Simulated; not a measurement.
**How many bands does the GW gap of GeAs (layers cut from the bulk crystal) need?**

Aim: see how the G0W0 gap of GeAs (layers cut from the bulk crystal) on PBE moves with empty bands and screening cutoff, and what each rung costs.

Program: an electronic-structure code. Level of theory: G0W0 on PBE, plane waves, PAW; PAW set soft_1. Results are calculated unless marked as measured.

**1. The structure**

The cell holds 12 atoms: 6 As and 6 Ge. Cell: a = 3.777 Å, b = 11.104 Å, c = 33.400 Å, α = 90.0°, β = 90.0°, γ = 80.2°. It derives from GeAs. Vacuum lies along c.

As a file:

```cif
data_structure
_symmetry_space_group_name_H-M 'P 1'
_symmetry_Int_Tables_number 1
_cell_length_a 3.7770
_cell_length_b 11.1043
_cell_length_c 33.4000
_cell_angle_alpha 90.000
_cell_angle_beta 90.000
_cell_angle_gamma 80.217
_cell_volume 1380.45
loop_
_atom_site_label
_atom_site_type_symbol
_atom_site_fract_x
_atom_site_fract_y
_atom_site_fract_z
_atom_site_occupancy
As1 As 0.33779 0.32402 0.42385 1
As2 As 0.68036 0.63850 0.44391 1
As3 As 0.99539 0.00861 0.44616 1
Ge4 Ge 0.79000 0.41943 0.45962 1
Ge5 Ge 0.42954 0.14055 0.46642 1
Ge6 Ge 0.16261 0.67424 0.49035 1
Ge7 Ge 0.05471 0.89040 0.50965 1
Ge8 Ge 0.78778 0.42410 0.53358 1
Ge9 Ge 0.42732 0.14521 0.54038 1
As10 As 0.22193 0.55603 0.55384 1
As11 As 0.53696 0.92615 0.55609 1
As12 As 0.87953 0.24062 0.57615 1
```

The structure was relaxed with PBE-D3(BJ). The runs that relaxed it are not among those shown. The Coulomb interaction is cut off across the vacuum.

**2. 155 empty bands, screening to 13.5 eV**

G0W0 replaces the xc potential by the self-energy, built once from these orbitals. Only a window of levels is corrected, while the sums run over the empty bands that the input names. This step takes PAW set soft_1 files.

input.yaml

```yaml
crystal:
  lattice:
    - [3.7769967019, 0.001465152, 0.0]
    - [1.8825768988, 10.9435206287, 0.0]
    - [0.0, 0.0, 33.4]
  atoms:
    - { symbol: As, position: [0.3377932752, 0.3240235495, 0.4238477676] }
    - { symbol: As, position: [0.6803630536, 0.6384978353, 0.4439138007] }
    - { symbol: As, position: [0.9953920771, 0.0086120656, 0.4461584969] }
    - { symbol: Ge, position: [0.7899995234, 0.4194309707, 0.4596190382] }
    - { symbol: Ge, position: [0.4295426329, 0.1405492731, 0.4664212693] }
    - { symbol: Ge, position: [0.1626127638, 0.6742427213, 0.4903504777] }
    - { symbol: Ge, position: [0.0547098829, 0.8904017854, 0.5096495223] }
    - { symbol: Ge, position: [0.7877800137, 0.4240952335, 0.5335787307] }
    - { symbol: Ge, position: [0.4273231233, 0.145213536, 0.5403809618] }
    - { symbol: As, position: [0.2219305696, 0.556032441, 0.5538415031] }
    - { symbol: As, position: [0.5369595931, 0.9261466714, 0.5560861993] }
    - { symbol: As, position: [0.8795293714, 0.2406209572, 0.5761522324] }
  periodic: [true, true, false]
kpoints:
  mp_grid: { grid: [4, 2, 1] }
hamiltonian:
  xc: pbe
  pseudopotentials: { kind: paw, paw: { folder: soft_1 } }
scf:
  occupations: { method: fixed }
gw:
  n_empty_bands: 155
  ecut_chi: 13.5
  qp_bands: [v4, c4]
  qp_kpoints: band_edges
  screening: { model: contour_deformation }
```

The run is started by

```
$ dft run input.yaml --threads 4 --pin off --max-ram 17510MiB --backend cpu --events-out ev --progress --plain --runs-dir out
```

Numbers of over 12 decimals in the logs are rounded to 6 here.

What it wrote:

```text
Engine: dft, x86_64-unknown-linux-gnu
Pseudopotentials: kind: paw
Pseudopotential: As, paw, valence charge 15, recommended cutoff 420 eV (normal), soft_1/As.paw
Pseudopotential: Ge, paw, valence charge 14, recommended cutoff 420 eV (normal), soft_1/Ge.paw
Functional definition: PBE
  parameter kappa = 0.804
  parameter beta = 0.066725
  exchange = pbe_x(kappa = kappa, mu = beta*pi^2/3)
  correlation = pbe_c(beta = beta)
Crystal: 12 atoms, lattice volume = 1380.451 Å³
Basis set: ecut = 420 eV, 27097 PW (Γ)
Bands: 105, of which v1, the nominal top of the filled ones, is band 87 counted from 1 (86 counted from 0)
Symmetry: 2 space group operations
Space group: P-1 (ITA 2), of the structure as read, at distance tolerance 1.1e-4 Å
k-points: 6 of 8
Non-local potential: As, projectors of the file, l = 0: 2, l = 1: 2, l = 2: 3, l = 3: 1
Non-local potential: Ge, projectors of the file, l = 0: 2, l = 1: 2, l = 2: 3, l = 3: 1
PAW form: soft (Blöchl's): semilocal exchange-correlation on the pseudo side does not see the compensation charge
PAW one-centre angular grid: As, 590 points (default); XC on 64 Gauss nodes
PAW one-centre angular grid: Ge, 590 points (default); XC on 64 Gauss nodes
Initial density: superposition of atomic densities (neutral atoms: chi_scale 0, normalization atom)
Initial wavefunctions: pseudopotential atomic-orbital guess
Functional: x = pbe(κ = 0.804, μ = 0.219515), c = pbe(β = 0.066725)
iter 1 solved again at ethr=1.56e-3 eV; its pass at ethr=3.10e-3 eV (dr2=2.72e0 eV) is discarded
SCF iter   1: F=—  HF=-54907.418670 eV  |F-HF|=—  |Δ(HF+E_count)|=         —  Δρ=1.45e-2  dr2=2.72e0  ethr=1.56e-3  ⟨swp⟩=1.3  Hψ=2904  notcnv=0  defer=76
preconditioner: auto → Resta (q_TF=auto, 1.932 Å⁻¹)  ε∞=1.7  [insulator: Δε(μ)=1.508 eV  Ē_g=9.107 eV  n_scr=166 (ndim 8)  ℏωp=7.3 eV  f_vac=0.759  ε∞_Penn≈1.7  vacuum switching on, ρ_ref=6.0e-3 e/Å³]
SCF iter   2: F=—  HF=-54907.049246 eV  |F-HF|=—  |Δ(HF+E_count)|=   3.69e-1  Δρ=7.60e-3  dr2=6.15e-1  ethr=1.56e-3  ⟨swp⟩=3.0  Hψ=777  notcnv=0  defer=94
SCF iter   3: F=—  HF=-54907.099654 eV  |F-HF|=—  |Δ(HF+E_count)|=   5.04e-2  Δρ=2.62e-3  dr2=6.26e-1  ethr=3.54e-4  ⟨swp⟩=4.3  Hψ=854  notcnv=0  defer=96
SCF iter   4: F=—  HF=-54906.997014 eV  |F-HF|=—  |Δ(HF+E_count)|=   1.03e-1  Δρ=7.72e-4  dr2=2.98e-2  ethr=3.54e-4  ⟨swp⟩=3.8  Hψ=874  notcnv=0  defer=94
SCF iter   5: F=—  HF=-54906.992993 eV  |F-HF|=—  |Δ(HF+E_count)|=   4.02e-3  Δρ=3.38e-4  dr2=2.03e-3  ethr=1.71e-5  ⟨swp⟩=3.8  Hψ=853  notcnv=0  defer=96
SCF iter   6: F=—  HF=-54906.993553 eV  |F-HF|=—  |Δ(HF+E_count)|=   5.60e-4  Δρ=1.81e-4  dr2=5.64e-4  ethr=1.17e-6  ⟨swp⟩=3.0  Hψ=844  notcnv=0  defer=96
SCF iter   7: F=—  HF=-54906.993749 eV  |F-HF|=—  |Δ(HF+E_count)|=   1.96e-4  Δρ=6.83e-5  dr2=6.69e-5  ethr=3.24e-7  ⟨swp⟩=2.5  Hψ=735  notcnv=0  defer=91
SCF iter   8: F=—  HF=-54906.993796 eV  |F-HF|=—  |Δ(HF+E_count)|=   4.71e-5  Δρ=2.22e-5  dr2=1.01e-5  ethr=3.85e-8  ⟨swp⟩=3.0  Hψ=970  notcnv=0  defer=82
SCF iter   9: F=—  HF=-54906.993802 eV  |F-HF|=—  |Δ(HF+E_count)|=   6.27e-6  Δρ=6.83e-6  dr2=8.61e-7  ethr=5.78e-9  ⟨swp⟩=2.7  Hψ=873  notcnv=0  defer=82
SCF iter  10: F=—  HF=-54906.993803 eV  |F-HF|=—  |Δ(HF+E_count)|=   8.46e-7  Δρ=3.22e-6  dr2=3.46e-7  ethr=4.95e-10  ⟨swp⟩=3.5  Hψ=1194  notcnv=0  defer=83
SCF iter  11: F=-54906.993803 eV  HF=-54906.993803 eV  |F-HF|=1.16e-8  |Δ(HF+E_count)|=   7.67e-8  Δρ=9.87e-7  dr2=1.45e-8  ethr=5.75e-11  ⟨swp⟩=18.8  Hψ=3237  notcnv=0
SCF 1 converged in 11 iterations: F = -54906.993803 eV  dr2 = 1.45e-8
  greatest PAW one-centre occupation: 0.999 electrons in one spin orbital (limit 2), on the As atom at site 10 (counted from 0), in its partial waves of l = 2
NSCF: frozen V_eff on 6 k-points
G₀W₀ screening: q 1/6
[... further progress lines ...]
NSCF: frozen V_eff on 1 k-points
SCF converged after 11 iterations
Free energy (F): -54906.993803 eV
Harris-Foulkes:  -54906.993803 eV  (|F-HF|=1.16e-8)
Internal energy: -54906.993803 eV  (E = F + TS)
E sigma→0 (E₀):  -54906.993803 eV
Fermi energy:    -5.129690 eV
--- Per-component energies (eV) ---
  E_band       = -4717.978844
  E_kinetic    = 1135.140287
  E_local      = -449243.459936  (includes V_loc(G=0)·N_el)
  E_nonlocal   = -1052.050212
  E_hartree    = 223846.352367
  E_xc         = -848.679893
  E_vxc        = -827.717583  (∫ρ·V_xc dr)
  E_paw        = -24160.573378  (= ΣΔE_a)
  E_vpaw       = -2422.605352  (= ΣTr[D̂ρ^β])
  E_aug_tail   = 0.000049  (compensation charges beyond the density's cutoff)
  E_ewald      = 195416.276913
  E_smearing   = -0.000000  (= −TS)
  E_closure    = -0.000000  (closes the sum)
  Σ components = -54906.993803   (vs F -54906.993803, Δ=0.00e0)
--- Band table (eV; the first three rows and the last of 6) ---
  k-point 0: bands = [... 83 lower, -5.7212, -5.6452, -5.5287, -5.4528, -3.6515, -3.6372, -3.4106, -3.0907, ... 14 higher]
  k-point 1: bands = [... 83 lower, -5.6307, -5.4688, -5.3536, -5.1297, -3.6146, -3.5631, -3.3717, -3.0771, ... 14 higher]
  k-point 2: bands = [... 83 lower, -6.2962, -6.1464, -5.9820, -5.7218, -3.0666, -2.8707, -2.7972, -2.5325, ... 14 higher]
  k-point 5: bands = [... 83 lower, -6.6243, -6.5569, -6.1507, -6.1113, -3.5587, -3.3321, -3.2630, -2.6380, ... 14 higher]
  ° read free of the cell's end (the report's vacuum.weakly_bound_levels)
--- G₀W₀: contour deformation, 6 samples at zero and on the imaginary axis and 1 off it, 8 q-points, 155 empty bands' worth ---
  eigenvalues of the whole cell's RPA ε∞ on this k-mesh (on a slab, of 1 + 4πα/V) = 1.1884, 3.8892, 5.3043; static W/v taken at q = 0 is 0.441917
  gw.qp_kpoints: band_edges: 5 of 6 stored k-points solved, in 1 pass; an edge of the gap read off the rows below is read off those points alone
    valence top: of the k-points left out ik 2 came nearest to being solved in a further pass, in band 87 (counted from 1, as in the quasiparticle table): it holds the edge there only if its correction is more favourable than any solved in that band by at least 0.592 eV; those differ by 0.201 eV
    conduction bottom: of the k-points left out ik 2 came nearest to being solved in a further pass, in band 88 (counted from 1, as in the quasiparticle table): it holds the edge there only if its correction is more favourable than any solved in that band by at least 0.565 eV; those differ by 0.149 eV
    ik  band        ε_KS         Σx   Σc(E_QP)       V_xc       Z   E_QP_lin       E_QP  E_QP is
     0    84     -5.7212   -16.1063     2.0790   -14.3006  0.7508    -5.4498    -5.4478  root
     0    85     -5.6452   -16.1743     2.0263   -14.4229  0.7514    -5.3723    -5.3703  root
     0    86     -5.5287   -16.1620     2.0443   -14.4166  0.7532    -5.2322    -5.2298  root
     0    87     -5.4528   -14.4869     1.7101   -12.9534  0.7511    -5.2771    -5.2763  root
     0    88     -3.6515    -9.1914    -2.7170   -12.9482  0.7674    -2.5678    -2.6116  root
     0    89     -3.6372    -8.2934    -2.7084   -11.8986  0.7638    -2.7105    -2.7404  root
     0    90     -3.4106    -9.4715    -2.6488   -13.1738  0.7578    -2.3076    -2.3570  root
     0    91     -3.0907    -8.4200    -2.8539   -12.2482  0.7595    -2.0757    -2.1164  root
     1    84     -5.6307   -16.1937     2.0429   -14.4263  0.7514    -5.3572    -5.3552  root
     1    85     -5.4688   -14.6084     1.7402   -13.0643  0.7503    -5.2738    -5.2728  root
     1    86     -5.3536   -16.2285     1.9725   -14.5753  0.7550    -5.0370    -5.0344  root
     1    87     -5.1297   -15.4405     1.6718   -14.1212  0.7622    -4.7800    -4.7772  root
     1    88     -3.6146    -9.3249    -2.5565   -12.8808  0.7613    -2.5751    -2.6153  root
     1    89     -3.5631    -9.1458    -2.6286   -12.7884  0.7654    -2.5073    -2.5491  root
     1    90     -3.3717    -8.3278    -2.8327   -12.1003  0.7625    -2.3967    -2.4318  root
     1    91     -3.0771    -9.0339    -2.9661   -13.1235  0.7617    -1.8953    -1.9535  root
     3    84     -6.3629   -15.1112     2.1429   -13.0840  0.7370    -6.2477    -6.2473  root
     3    85     -6.1890   -15.2960     2.0812   -13.3827  0.7409    -6.0220    -6.0212  root
     3    86     -5.9259   -15.2490     1.9524   -13.5156  0.7485    -5.7081    -5.7068  root
     3    87     -5.6840   -15.0011     1.8968   -13.3030  0.7475    -5.4864    -5.4853  root
     3    88     -3.2499    -8.0789    -2.7177   -11.6875  0.7642    -2.3294    -2.3589  root
     3    89     -3.1732    -8.1693    -2.7366   -11.8209  0.7637    -2.2265    -2.2582  root
     3    90     -2.8995    -9.3578    -2.7500   -13.2077  0.7572    -1.7423    -1.7996  root
     3    91     -2.4801    -9.3779    -2.8104   -13.3119  0.7555    -1.2946    -1.3566  root
[...]
5    84     -6.6243   -15.2389     2.2999   -13.0395  0.7275    -6.5241    -6.5237  root
     5    85     -6.5569   -15.3709     2.1477   -13.4140  0.7444    -6.3672    -6.3660  root
     5    86     -6.1507   -15.1307     2.0800   -13.2135  0.7398    -5.9888    -5.9879  root
     5    87     -6.1113   -15.0600     2.0711   -13.1403  0.7396    -5.9606    -5.9599  root
     5    88     -3.5587    -9.0336    -2.6137   -12.6200  0.7620    -2.5486    -2.5859  root
     5    89     -3.3321    -9.3009    -2.6449   -12.9765  0.7628    -2.2584    -2.3014  root
     5    90     -3.2630    -8.8870    -2.7183   -12.6101  0.7587    -2.2148    -2.2582  root
     5    91     -2.6380    -7.7110    -2.8610   -11.4459  0.7605    -1.7335    -1.7640  root
```

It took 2.6 min on 4 threads of Intel Xeon Platinum 8488C (Sapphire Rapids), shared host; peak memory 4.6 GiB; 9.9 min of CPU time.

Numbers from this step:

```yaml
bands_summed: 242
plane_waves_in_the_screening_matrix: 147
q_points_in_the_mesh: 8
g0w0_gap_on_the_mesh: 2.037 eV
k_of_the_valence_top: 0, -0.5, 0
k_of_the_conduction_bottom: 0, 0, 0
starting_gap_on_the_mesh: 1.478 eV
z_at_the_valence_top: 0.7622
z_at_the_conduction_bottom: 0.7638
least_direct_g0w0_gap_on_the_computed_points: 2.162 eV
```

The gap on the mesh goes from 1.48 eV to 2.04 eV, a correction of +0.56 eV. Between the two edge states, bare exchange in place of the xc potential would open the gap by 4.92 eV, and correlation takes back 4.38 eV.

**3. 439 empty bands, screening to 27 eV**

Another rung: the empty bands reach about as high as the screening cutoff, so the two stay in balance.

Changes to input.yaml since step 2:

```diff
@@ -27,4 +27,4 @@
 gw:
-  n_empty_bands: 155
-  ecut_chi: 13.5
+  n_empty_bands: 439
+  ecut_chi: 27.0
   qp_bands: [v4, c4]
```

What it wrote:

```text
[...]
Crystal: 12 atoms, lattice volume = 1380.451 Å³
Basis set: ecut = 420 eV, 27097 PW (Γ)
Bands: 105, of which v1, the nominal top of the filled ones, is band 87 counted from 1 (86 counted from 0)
Symmetry: 2 space group operations
[...]
k-points: 6 of 8
[...]
SCF iter  11: F=-54906.993803 eV  HF=-54906.993803 eV  |F-HF|=1.16e-8  |Δ(HF+E_count)|=   7.67e-8  Δρ=9.87e-7  dr2=1.45e-8  ethr=5.75e-11  ⟨swp⟩=18.8  Hψ=3237  notcnv=0
SCF 1 converged in 11 iterations: F = -54906.993803 eV  dr2 = 1.45e-8
[...]
NSCF: frozen V_eff on 6 k-points
G₀W₀ screening: q 1/6
[... further progress lines ...]
[...]
SCF converged after 11 iterations
Free energy (F): -54906.993803 eV
[...]
Internal energy: -54906.993803 eV  (E = F + TS)
E sigma→0 (E₀):  -54906.993803 eV
Fermi energy:    -5.129690 eV
[...]
--- Band table (eV; the first three rows and the last of 6) ---
  k-point 0: bands = [... 83 lower, -5.7212, -5.6452, -5.5287, -5.4528, -3.6515, -3.6372, -3.4106, -3.0907, ... 14 higher]
  k-point 1: bands = [... 83 lower, -5.6307, -5.4688, -5.3536, -5.1297, -3.6146, -3.5631, -3.3717, -3.0771, ... 14 higher]
  k-point 2: bands = [... 83 lower, -6.2962, -6.1464, -5.9820, -5.7218, -3.0666, -2.8707, -2.7972, -2.5325, ... 14 higher]
  k-point 5: bands = [... 83 lower, -6.6243, -6.5569, -6.1507, -6.1113, -3.5587, -3.3321, -3.2630, -2.6380, ... 14 higher]
  ° read free of the cell's end (the report's vacuum.weakly_bound_levels)
[...]
0    84     -5.7212   -16.1063     1.8515   -14.3006  0.7361    -5.6754    -5.6753  root
     0    85     -5.6452   -16.1743     1.8015   -14.4229  0.7368    -5.5951    -5.5950  root
     0    86     -5.5287   -16.1620     1.8106   -14.4166  0.7383    -5.4636    -5.4635  root
     0    87     -5.4528   -14.4869     1.4979   -12.9534  0.7368    -5.4885    -5.4885  root
     0    88     -3.6515    -9.1914    -2.9845   -12.9482  0.7558    -2.8585    -2.8791  root
     0    89     -3.6372    -8.2934    -2.9585   -11.8986  0.7520    -2.9766    -2.9904  root
     0    90     -3.4106    -9.4715    -2.8978   -13.1738  0.7444    -2.5815    -2.6060  root
     0    91     -3.0907    -8.4200    -3.1269   -12.2482  0.7477    -2.3712    -2.3895  root
[...]
5    88     -3.5587    -9.0336    -2.8547   -12.6200  0.7492    -2.8084    -2.8270  root
     5    89     -3.3321    -9.3009    -2.9089   -12.9765  0.7497    -2.5448    -2.5654  root
     5    90     -3.2630    -8.8870    -2.9673   -12.6101  0.7454    -2.4859    -2.5073  root
     5    91     -2.6380    -7.7110    -3.1617   -11.4459  0.7483    -2.0529    -2.0647  root
```

Wall time 5.3 min (4 threads); peak memory 9.3 GiB; 20 min of CPU time.

This step gave:

```yaml
bands_summed: 526
plane_waves_in_the_screening_matrix: 453
q_points_in_the_mesh: 8
g0w0_gap_on_the_mesh: 2.038 eV
k_of_the_valence_top: 0, -0.5, 0
k_of_the_conduction_bottom: 0, 0, 0
starting_gap_on_the_mesh: 1.478 eV
z_at_the_valence_top: 0.7464
z_at_the_conduction_bottom: 0.7520
least_direct_g0w0_gap_on_the_computed_points: 2.175 eV
```

Against the run with 4×2×1 mesh, 155 empty bands, screening to 13.5 eV, PAW set soft_1 files, the gap moves by +0.002 eV.

(Part 1 of 2 ends here.)

[Paths, hosts, dates, memory and timing lines, banners, echoed tables and standing remarks are left out of the program output.]

[Logs are printed without paths, hosts, clocks, repeated set-up lines and the standing remarks that a program may print on its own settings, such as how far it seeks lower states.]

[Runs of the session that timed out or met a known fault of the program may be left out.]

[Cells called generated may have been cut or substituted from an entry of the Crystallography Open Database or the Materials Project.]

[Hosts, paths, dates, database ids (printed as entryN), source tags and the programs' standing remarks are cut or masked in the printed files.]
